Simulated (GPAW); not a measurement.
An input for GPAW 26.7.0 (CsGeBr3 (Pm-3m)):

```python
import json
import numpy as np
from gpaw.mpi import world
from gpaw import GPAW

calc = GPAW('gs.gpw').fixed_density(kpts={'size': (4, 4, 4), 'gamma': True},
    nbands=212,
    convergence={'bands': 182},
    txt='nscf.txt')
calc.write('full.gpw', mode='all')
res = {}
kpts = calc.get_ibz_k_points()
res['kpts'] = kpts
res['eigenvalues'] = [calc.get_eigenvalues(kpt=k) for k in range(len(kpts))]
res['n_electrons'] = calc.get_number_of_electrons()

if world.rank == 0:
    with open('result.json', 'w') as f:
        json.dump(res, f, default=lambda x: x.tolist())
```

```sh
mpirun -n 4 gpaw python run.py
```

The stored states that it reads are on a 4×4×4 mesh. Symmetry: Pm-3m, No. 221, cubic system. The conventional cell has a = 5.533 Å, b = 5.533 Å, c = 5.533 Å, α = 90.00°, β = 90.00°, γ = 90.00°. Nearest to Cs lie 12 Br at 3.91 Å. Nearest to Ge lie 6 Br at 2.77 Å. Br has 2 Ge at 2.77 Å and 4 Cs at 3.91 Å nearest. Farther neighbours and most contacts between anions are not listed.

Q: How long will it take on 4 MPI ranks of Arm Neoverse V2, shared host, and how much memory?

It took 58 s; on shared hardware allow 29 s to 1.9 min. Peak host memory was 0.87 GiB.

[Paths, hosts, dates, memory and timing lines, banners, echoed tables and standing remarks are left out of the program output.]

[Logs are printed without paths, hosts, clocks, repeated set-up lines and the standing remarks that a program may print on its own settings, such as how far it seeks lower states.]

[Runs of the session that timed out or met a known fault of the program may be left out.]

[Hosts, paths, dates, database ids (printed as entryN), source tags and the programs' standing remarks are cut or masked in the printed files.]
